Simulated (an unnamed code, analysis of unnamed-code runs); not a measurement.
# BeH2 (Ibam): V_H (site 1), q = 0, part 2 of 2

How does the lattice of BeH2 (Ibam) respond to V_H (site 1) at charge 0, and which states lie at the filling edge? The model is a cell of 216 host atoms with 1 H taken out.

unnamed code; plane-wave PAW DFT, PBEsol; relaxation and single points of a defect supercell.

So far: The starting structure; Geometry, PBEsol.

## 3. Single point on the relaxed structure

Level of this step: plane-wave PAW DFT, PBEsol; single point of a neutral defect supercell on the structure relaxed with PBEsol (unnamed code).

This run also reports how far each state near the gap is spread, and the spin density at the nuclei.

q0_M1.point/input.yaml reads:

```yaml
crystal:
  checkpoint: "../q0_M1.relax_smeared.run"
  host: checkpoint
basis:
  ecutwfc: 420
  xc_grid: 2
hamiltonian:
  xc: pbesol
kpoints:
  mp_grid: { grid: [1, 1, 1] }
magnetization:
  spin_polarized: true
  initial_magnetization: 1
  spin_locking: { lock_magnetization: hard }
scf:
  occupations: { method: fermi_dirac, width: 0.01 }
  max_iter: 100
output:
  forces: true
  eigenvalues: true
  charged_corrections:
    epsilon: [3.63, 3.74, 3.59]
    static_epsilon: [4.37, 5.16, 5.26]
    defect_position: [0.610062, 0.532222, 0.378227]
  eigenstates: { localisation: true }
  populations: true
  efg: {}
  band_densities: [{ bands: [v1, v1] }, { bands: [c1, c1] }]
  write_density: true
  write_potential: true
  volumetric_format: npy
checkpoint:
  read: "../q0_M1.relax_smeared.run"
  write: "../q0_M1.point.run"
  compress: false
  write_wavefunctions: false
  write_every: 100000
```

The run is started by

```sh
dft run input.yaml --threads 4 --pin off --max-ram 7536MiB --backend cpu --events-out ev --progress --plain --runs-dir out
```

Numbers of over 12 decimals in the logs are rounded to 6 here.

What it wrote:

```text
[...]
crystal.checkpoint: the structure is that of <dir>, a `relax` run, at its step 6: its result, under pbesol at a charge of 0 e; 215 atoms read, 0 with a starting moment; crystal.structure_sha256 for this input is
[...]
Crystal: 215 atoms, lattice volume = 1581.620 Å³
Basis set: ecut = 420 eV, 30935 PW (Γ), exchange–correlation on 162×180×180 points (8 copies of the dense FFT grid, shifted against one another)
Bands: 359, of which v1, the nominal top of the filled ones, is band 144 counted from 1 (143 counted from 0)
Symmetry: 1 space group operations
[...]
k-points: 1
[...]
Starting moments: Σ|m| = 1 μB on 215 of 215 sites; this step starts from the density that it was given
[...]
SCF iter   1: F=—  HF=-8748.339699 eV  |F-HF|=—  |Δ(HF+E_count)|=         —  Δρ=2.99e-7 (↑2.41e-7 ↓2.99e-7)  dr2=5.55e-9  dr2_m=1.28e-10  M=1.000 μB ∫|m|=1.069 μB  β_m=0.30  ethr=6.10e-12  ⟨swp⟩=5.0  Hψ=1493  notcnv=0
[...]
SCF iter   2: F=-8748.339699 eV  HF=-8748.339699 eV  |F-HF|=1.38e-9  |Δ(HF+E_count)|=  8.86e-10  Δρ=2.17e-7 (↑1.74e-7 ↓2.17e-7)  dr2=2.79e-9  dr2_m=7.47e-11  M=1.000 μB ∫|m|=1.069 μB  ethr=1.93e-12  ⟨swp⟩=5.0  Hψ=1801  notcnv=0
SCF 1 converged in 2 iterations: F = -8748.339699 eV  dr2 = 2.79e-9
[...]
SCF converged after 2 iterations
Magnetization: 1.0000 μB (144.0000 up, 143.0000 down)
Absolute magnetization: 1.0691 μB (∫|ρ↑−ρ↓|, with the PAW one-centre terms)
[...]
Per-site moments (μB) at R_I (Å): [(0.000154617, 0.591639), (2.473652063729537e-7, 0.591633), (-1.4221256678971133e-5, 0.591203), [... 212 left out ...]
Free energy (F): -8748.339699 eV
[...]
Internal energy: -8748.339699 eV  (E = F + TS)
E sigma→0 (E₀):  -8748.339699 eV
Fermi energy:    2.021153 (↑ 2.598278, ↓ 0.890796) eV
[...]
--- Forces (eV/Å), atoms counted from 1 ---
  atom   1  Be     0.00055998    -0.00041480    -0.00035782
  atom   2  Be     0.00004309    -0.00006367    -0.00004042
  [... 72 atoms left out ...]
  atom  75  Be    -0.00029428    -0.00366751     0.00329792
  [... 8 atoms left out ...]
  atom  84  H     -0.00019145     0.00035802    -0.00085485
  [... 15 atoms left out ...]
  atom 100  H      0.00117612     0.00122763    -0.00012792
  [... 8 atoms left out ...]
  atom 109  Be    -0.00141247    -0.00029123     0.00223914
  [... 6 atoms left out ...]
  atom 116  H     -0.00151214     0.00089903    -0.00095506
  [... 6 atoms left out ...]
  atom 123  H     -0.00057523    -0.00060781     0.00057334
  [... 1 atom left out ...]
  atom 125  H      0.00090845    -0.00146033    -0.00112309
  [... 29 atoms left out ...]
  atom 155  H      0.00041049     0.00015145    -0.00014691
  atom 156  H      0.00097670     0.00317898    -0.00142026
  [... 40 atoms left out ...]
  atom 197  H     -0.00038715     0.00042762    -0.00007221
  [... 18 atoms left out ...]
  max |Σ_I F_I| component: 1.19e-5 eV/Å
--- PAW observables at the nuclei: V_zz in 10²¹ V/m², potentials from the cell's mean, atoms counted from 1 ---
  [... 148 lines on atoms farther from the defect left out ...]
  atom  75  Be V_zz =    +0.315943   η = 0.2504   by run symmetry: allowed
            electrostatic potential = -235.794603 V   contact ρ = 235.844503 e/Å³   contact ρ_s (e/Å³): all electrons +0.425303, valence +0.493823
  [... 16 lines on atoms farther from the defect left out ...]
  atom  84  H  V_zz =    +1.206980   η = 0.5056   by run symmetry: allowed
[...]
atom 100  H  V_zz =    +1.150937   η = 0.5760   by run symmetry: allowed
[...]
atom 109  Be V_zz =    +0.301161   η = 0.2747   by run symmetry: allowed
[...]
atom 116  H  V_zz =    +1.110564   η = 0.5713   by run symmetry: allowed
[...]
atom 123  H  V_zz =    +1.107122   η = 0.6128   by run symmetry: allowed
[...]
atom 125  H  V_zz =    +1.228854   η = 0.5146   by run symmetry: allowed
[...]
atom 155  H  V_zz =    +1.216430   η = 0.4843   by run symmetry: allowed
[...]
atom 156  H  V_zz =    +1.286582   η = 0.4516   by run symmetry: allowed
[...]
atom 197  H  V_zz =    +1.197953   η = 0.4971   by run symmetry: allowed
[...]
--- Band table (eV) ---
[...]
--- Löwdin populations: 215 sites ---
  site symbol       q [e]    m [muB]
     0     Be      0.5787     0.0004
     1     Be      0.5788    -0.0000
  [... 72 atoms left out ...]
    74     Be      0.7184     0.2031
  [... 8 atoms left out ...]
    83      H      1.5906     0.0087
  [... 15 atoms left out ...]
    99      H      1.5810     0.0128
  [... 8 atoms left out ...]
   108     Be      0.7259     0.1956
  [... 6 atoms left out ...]
   115      H      1.5722    -0.0033
  [... 6 atoms left out ...]
   122      H      1.5866     0.0422
  [... 1 atom left out ...]
   124      H      1.5873     0.0133
  [... 29 atoms left out ...]
   154      H      1.5874     0.0002
   155      H      1.5906     0.0092
  [... 40 atoms left out ...]
   196      H      1.5841     0.0000
  [... 18 atoms left out ...]
  spilling = 0.064267 (of n_electrons = 287.000000)
--- Band densities, each state counted as filled ---
  window                                       electrons  max residual (eV)  cut levels
  bands: [v1, v1]                    1.000000 + 1.000000             4.3e-5           0
  bands: [c1, c1]                    1.000000 + 1.000000             4.0e-6           0
```

Wall time 30 s (4 threads of Intel Xeon Platinum 8488C (Sapphire Rapids), shared host); peak memory 3.2 GiB.

From eigenstates.tsv, first k-point; energies on the run's zero. The participation number counts the atoms that a state is spread over, of 215; bands count from 0.

```
spin  band  energy (eV)  occupation  participation  largest share on  share
down   137       -1.367        1.00           99.9              H156   0.02
down   138       -1.084        1.00           81.6              H157   0.03
down   139       -1.042        1.00           73.3              H122   0.04
down   140       -1.037        1.00           82.3               H31   0.03
down   141       -1.032        1.00           80.4               H84   0.03
down   142       -0.988        1.00          155.8              H139   0.02
down   143        2.770        0.00            8.4              Be75   0.23
down   144        3.936        0.00          192.0              H157   0.01
down   145        4.407        0.00          183.8              H116   0.01
down   146        4.430        0.00           99.4              H175   0.02
down   147        4.432        0.00           81.9              H121   0.02
  up   138       -1.098        1.00           79.6              H157   0.03
  up   139       -1.044        1.00           80.9               H50   0.03
  up   140       -1.040        1.00           98.3              H190   0.02
  up   141       -1.038        1.00          115.0               H12   0.02
  up   142       -0.992        1.00          149.0              H139   0.02
  up   143        1.273        1.00            6.3              Be75   0.28
  up   144        3.924        0.00          192.3              H155   0.01
  up   145        4.395        0.00          183.8              H116   0.01
  up   146        4.425        0.00          155.4              H175   0.01
  up   147        4.426        0.00          108.6              H192   0.02
  up   148        4.432        0.00          155.0              H155   0.02
```

Under PBEsol at the zone centre alone, the highest filled state is spin up, spread over 6 of 215 atoms, and the lowest empty one, 1.50 eV above it, is spin down, spread over 8 of 215 atoms.

Valence electrons by atom (Löwdin), nearest atoms first, with the excess over far atoms of the same element, which can also hold differences between inequivalent host sites (the log counts sites from 0):

```
 atom  distance from the centre (Å)  electrons  excess
 Be75                          1.43      0.718   0.143
Be109                          1.49      0.726   0.151
 H116                          2.07      1.572  -0.014
 H156                          2.16      1.591   0.004
 H100                          2.33      1.581  -0.005
 H125                          2.37      1.587   0.001
  H84                          2.39      1.591   0.004
 H155                          2.47      1.587   0.001
```

The largest moments in the atoms' spheres: Be75 0.04, Be109 0.04, H123 0.01, H65 0.00, H139 0.00, Be77 0.00 μB.

Isotropic hyperfine couplings from the contact spin densities (Fermi contact term with core polarisation, no dipolar part), the largest:

```
 atom  isotope  distance from the centre (Å)  contact spin density (e/Å³)  A (MHz)
 Be75      9Be                          1.43                        0.425    -39.6
Be109      9Be                          1.49                        0.378    -35.2
 H123       1H                          2.58                       0.0429     28.4
  H65       1H                          4.26                       0.0230     15.3
 H116       1H                          2.07                      -0.0224    -14.9
  H99       1H                          3.37                       0.0157     10.4
 H139       1H                          2.61                       0.0124      8.2
 H124       1H                          4.19                       0.0106      7.0
 H107       1H                          4.24                      0.00904      6.0
 H156       1H                          2.16                     -0.00856     -5.7
```

Spin density in the ab plane at fractional z = 0.378, through the centre, with atoms of Be and H within 0.45 Å of it.

Values in e/Å³, 13 rows by 16 columns, each cell a mean:
```
0.00 0.00 0.00 0.00 0.00 0.00 0.00 0.00 0.00 0.00 0.00 0.00 0.00 0.00 0.00 0.00
0.00 0.00 0.00 0.00 0.00 0.00 0.00 0.00 0.00 0.00 0.00 0.00 0.00 0.00 0.00 0.00
0.00 0.00 0.00 0.00 0.00 0.00 0.00 0.00 0.00 0.00 0.00 0.00 0.00 0.00 0.00 0.00
0.00 0.00 0.00 0.00 0.00 0.00 0.01 0.01 0.00 0.00 0.00 0.00 0.00 0.00 0.00 0.00
0.00 0.00 0.00 0.00 0.00 0.00 0.01 0.02 0.02 0.02 0.00 0.00 0.00 0.00 0.00 0.00
0.00 0.00 0.00 0.00 0.00 0.00 0.00 0.02 0.13 0.11 0.03 0.00 0.00 0.00 0.00 0.00
0.00 0.00 0.00 0.00 0.00 0.00 0.00 0.01 0.07 0.13 0.06 0.01 0.00 0.00 0.00 0.00
0.00 0.00 0.00 0.00 0.00 0.00 0.00 0.00 0.01 0.02 0.02 0.00 0.00 0.00 0.00 0.00
0.00 0.00 0.00 0.00 0.00 0.00 0.00 0.01 0.01 0.01 0.01 0.00 0.00 0.00 0.00 0.00
0.00 0.00 0.00 0.00 0.00 0.00 0.00 0.00 0.00 0.00 0.00 0.00 0.00 0.00 0.00 0.00
0.00 0.00 0.00 0.00 0.00 0.00 0.00 0.00 0.00 0.00 0.00 0.00 0.00 0.00 0.00 0.00
0.00 0.00 0.00 0.00 0.00 0.00 0.00 0.00 0.00 0.00 0.00 0.00 0.00 0.00 0.00 0.00
0.00 0.00 0.00 0.00 0.00 0.00 0.00 0.00 0.00 0.00 0.00 0.00 0.00 0.00 0.00 0.00
```
Columns run along a (12.0 Å), rows up along b (12.2 Å). Atoms in or near the plane, at fractional coordinates: Be at (0.17, 0.12), Be at (0.26, 0.42), H at (0.22, 0.22), H at (0.15, 0.41), H at (0.03, 0.34), H at (0.28, 0.03), Be at (0.17, 0.63), Be at (0.26, 0.92), H at (0.22, 0.72), H at (0.15, 0.91), H at (0.03, 0.84), H at (0.28, 0.53), Be at (0.50, 0.12), H at (0.55, 0.22) and more.

Electrostatic potential energy in the ab plane at fractional z = 0.378, through the centre, with atoms of Be and H within 0.45 Å of it. With pseudopotentials it is smooth inside the atoms' cores, unlike the true potential.

Ten even steps from '0' (-35 eV) to '9' (6 eV), each cell a mean:
```
9999999866789999998767899999987567
8999767731379998777522689987686215
7887767864478887678744688876688545
7786347888877874368888778753578888
8887446899988885357999988864478999
9999877799999998777899999988777999
9999885059999998872289999998831799
9998545579999986455589999875465899
9997200489999973003799999850016899
9998510379999986202799999974115899
9999877763699999877899999998777437
9999999872489999998889999999998626
9999998866789999998657899999987567
8999767731479998577413789986686215
7887767864478887678754688876688545
7786347888877874368888888743588888
8887446899988875358999999864579999
9999877799999998877899999998767999
9999885059999998871289999998711799
9998545579999986456689999874466899
9997200489999984003799999850016899
9998510379999996202689999974115899
9999877763699999877735999998777438
9999999872489999998842899999998526
```
Columns run along a (12.0 Å; values clipped at the 3rd and 97th percentile), rows up along b (12.2 Å). Atoms in or near the plane, at fractional coordinates: Be at (0.17, 0.12), Be at (0.26, 0.42), H at (0.22, 0.22), H at (0.15, 0.41), H at (0.03, 0.34), H at (0.28, 0.03), Be at (0.17, 0.63), Be at (0.26, 0.92), H at (0.22, 0.72), H at (0.15, 0.91), H at (0.03, 0.84), H at (0.28, 0.53), Be at (0.50, 0.12), H at (0.55, 0.22) and more.

Valence density in the ab plane at fractional z = 0.378, through the centre, with atoms of Be and H within 0.45 Å of it. It is the smooth field of the valence electrons, not physical close to the nuclei.

Values in e/Å³, 13 rows by 16 columns, each cell a mean:
```
0.1 0.1 0.4 0.3 0.3 0.2 0.1 0.3 0.3 0.3 0.3 0.1 0.2 0.4 0.2 0.3
0.4 0.2 0.5 0.4 0.2 0.4 0.3 0.4 0.5 0.2 0.4 0.4 0.3 0.5 0.3 0.3
0.3 0.2 0.2 0.2 0.1 0.3 0.3 0.2 0.3 0.1 0.2 0.3 0.2 0.3 0.2 0.1
0.0 0.1 0.4 1.0 0.2 0.0 0.1 0.2 0.8 0.5 0.1 0.1 0.1 0.6 0.8 0.1
0.1 0.2 0.2 0.3 0.2 0.1 0.1 0.2 0.3 0.2 0.1 0.1 0.2 0.2 0.3 0.1
0.1 0.1 0.2 0.4 0.7 0.1 0.1 0.1 0.2 0.1 0.0 0.0 0.1 0.2 0.5 0.5
0.1 0.1 0.1 0.3 0.7 0.2 0.1 0.1 0.2 0.2 0.1 0.0 0.1 0.2 0.4 0.6
0.2 0.2 0.6 0.4 0.2 0.3 0.2 0.5 0.5 0.2 0.3 0.2 0.3 0.7 0.3 0.3
0.5 0.3 0.3 0.2 0.2 0.5 0.4 0.2 0.3 0.2 0.3 0.4 0.2 0.3 0.2 0.3
0.1 0.1 0.3 0.6 0.1 0.1 0.1 0.2 0.6 0.2 0.1 0.1 0.2 0.6 0.4 0.1
0.1 0.1 0.3 0.8 0.2 0.0 0.1 0.2 0.6 0.4 0.1 0.1 0.2 0.5 0.6 0.1
0.1 0.2 0.2 0.3 0.2 0.1 0.1 0.2 0.2 0.3 0.1 0.1 0.2 0.2 0.3 0.1
0.1 0.0 0.1 0.4 1.0 0.2 0.0 0.1 0.2 0.9 0.5 0.1 0.1 0.2 0.6 0.8
```
Columns run along a (12.0 Å), rows up along b (12.2 Å). Atoms in or near the plane, at fractional coordinates: Be at (0.17, 0.12), Be at (0.26, 0.42), H at (0.22, 0.22), H at (0.15, 0.41), H at (0.03, 0.34), H at (0.28, 0.03), Be at (0.17, 0.63), Be at (0.26, 0.92), H at (0.22, 0.72), H at (0.15, 0.91), H at (0.03, 0.84), H at (0.28, 0.53), Be at (0.50, 0.12), H at (0.55, 0.22) and more.

From the caveats of place-levels on the PBEsol run of this state at the zone centre alone, each cut to its opening words:

- charge 0 (1 μB): its only k-point is the zone centre, where a defect's energies can be off by tenths of an eV or more
- charge 0 (1 μB): flagged: stability check not made

## 4. Outcome

* charge: 0
* total moment: 1.00 μB, locked in the input
* energy gained in the first finished relaxation of this state as set up: 0.99 eV, from the randomly displaced start
* largest displacement from the ideal sites: 0.22 Å
* atoms nearest to the centre: Be 1.43, Be 1.49, H 2.07, H 2.16, H 2.33, H 2.37, H 2.39 Å
* highest filled state at the first k-point: spin up, spread over 6 of 215 atoms
* lowest empty state at the first k-point: 1.50 eV above it, spin down, spread over 8 of 215 atoms
* largest contact hyperfine coupling: -40 MHz (9Be, Be75)

At charge 0 the cell relaxes by 0.99 eV from its start (a figure that depends in part on that start) in its first finished relaxation; after the last one (PBEsol) atoms stand up to 0.22 Å from the ideal sites; at the first k-point the highest filled state is spread over 6 of 215 atoms and the lowest empty one lies 1.50 eV above it. place-levels (PBEsol) holds charge 0 at 1 μB, and puts (+1/0) at 3.13 eV above the valence top, with a gap of 4.88 eV. The energy fell by 0.987 eV from the randomly displaced start; against the sites as typed, H156 ends farthest off, by 0.22 Å, once the mean shift is taken out. What this leaves open: PBEsol makes the gap too small and tends to spread out bound carriers.

[Logs are printed without paths, hosts, clocks, repeated set-up lines and the standing remarks that a program may print on its own settings, such as how far it seeks lower states.]

[Hosts, paths, dates, database ids (printed as entryN), source tags and the programs' standing remarks are cut or masked in the printed files.]

[A defect's name tells the site on which it was built; relaxed atoms can leave that site.]

[For some hosts the program warned that the k-mesh of the response run may be too coarse for force constants and the static dielectric constant; such warnings are not shown here.]
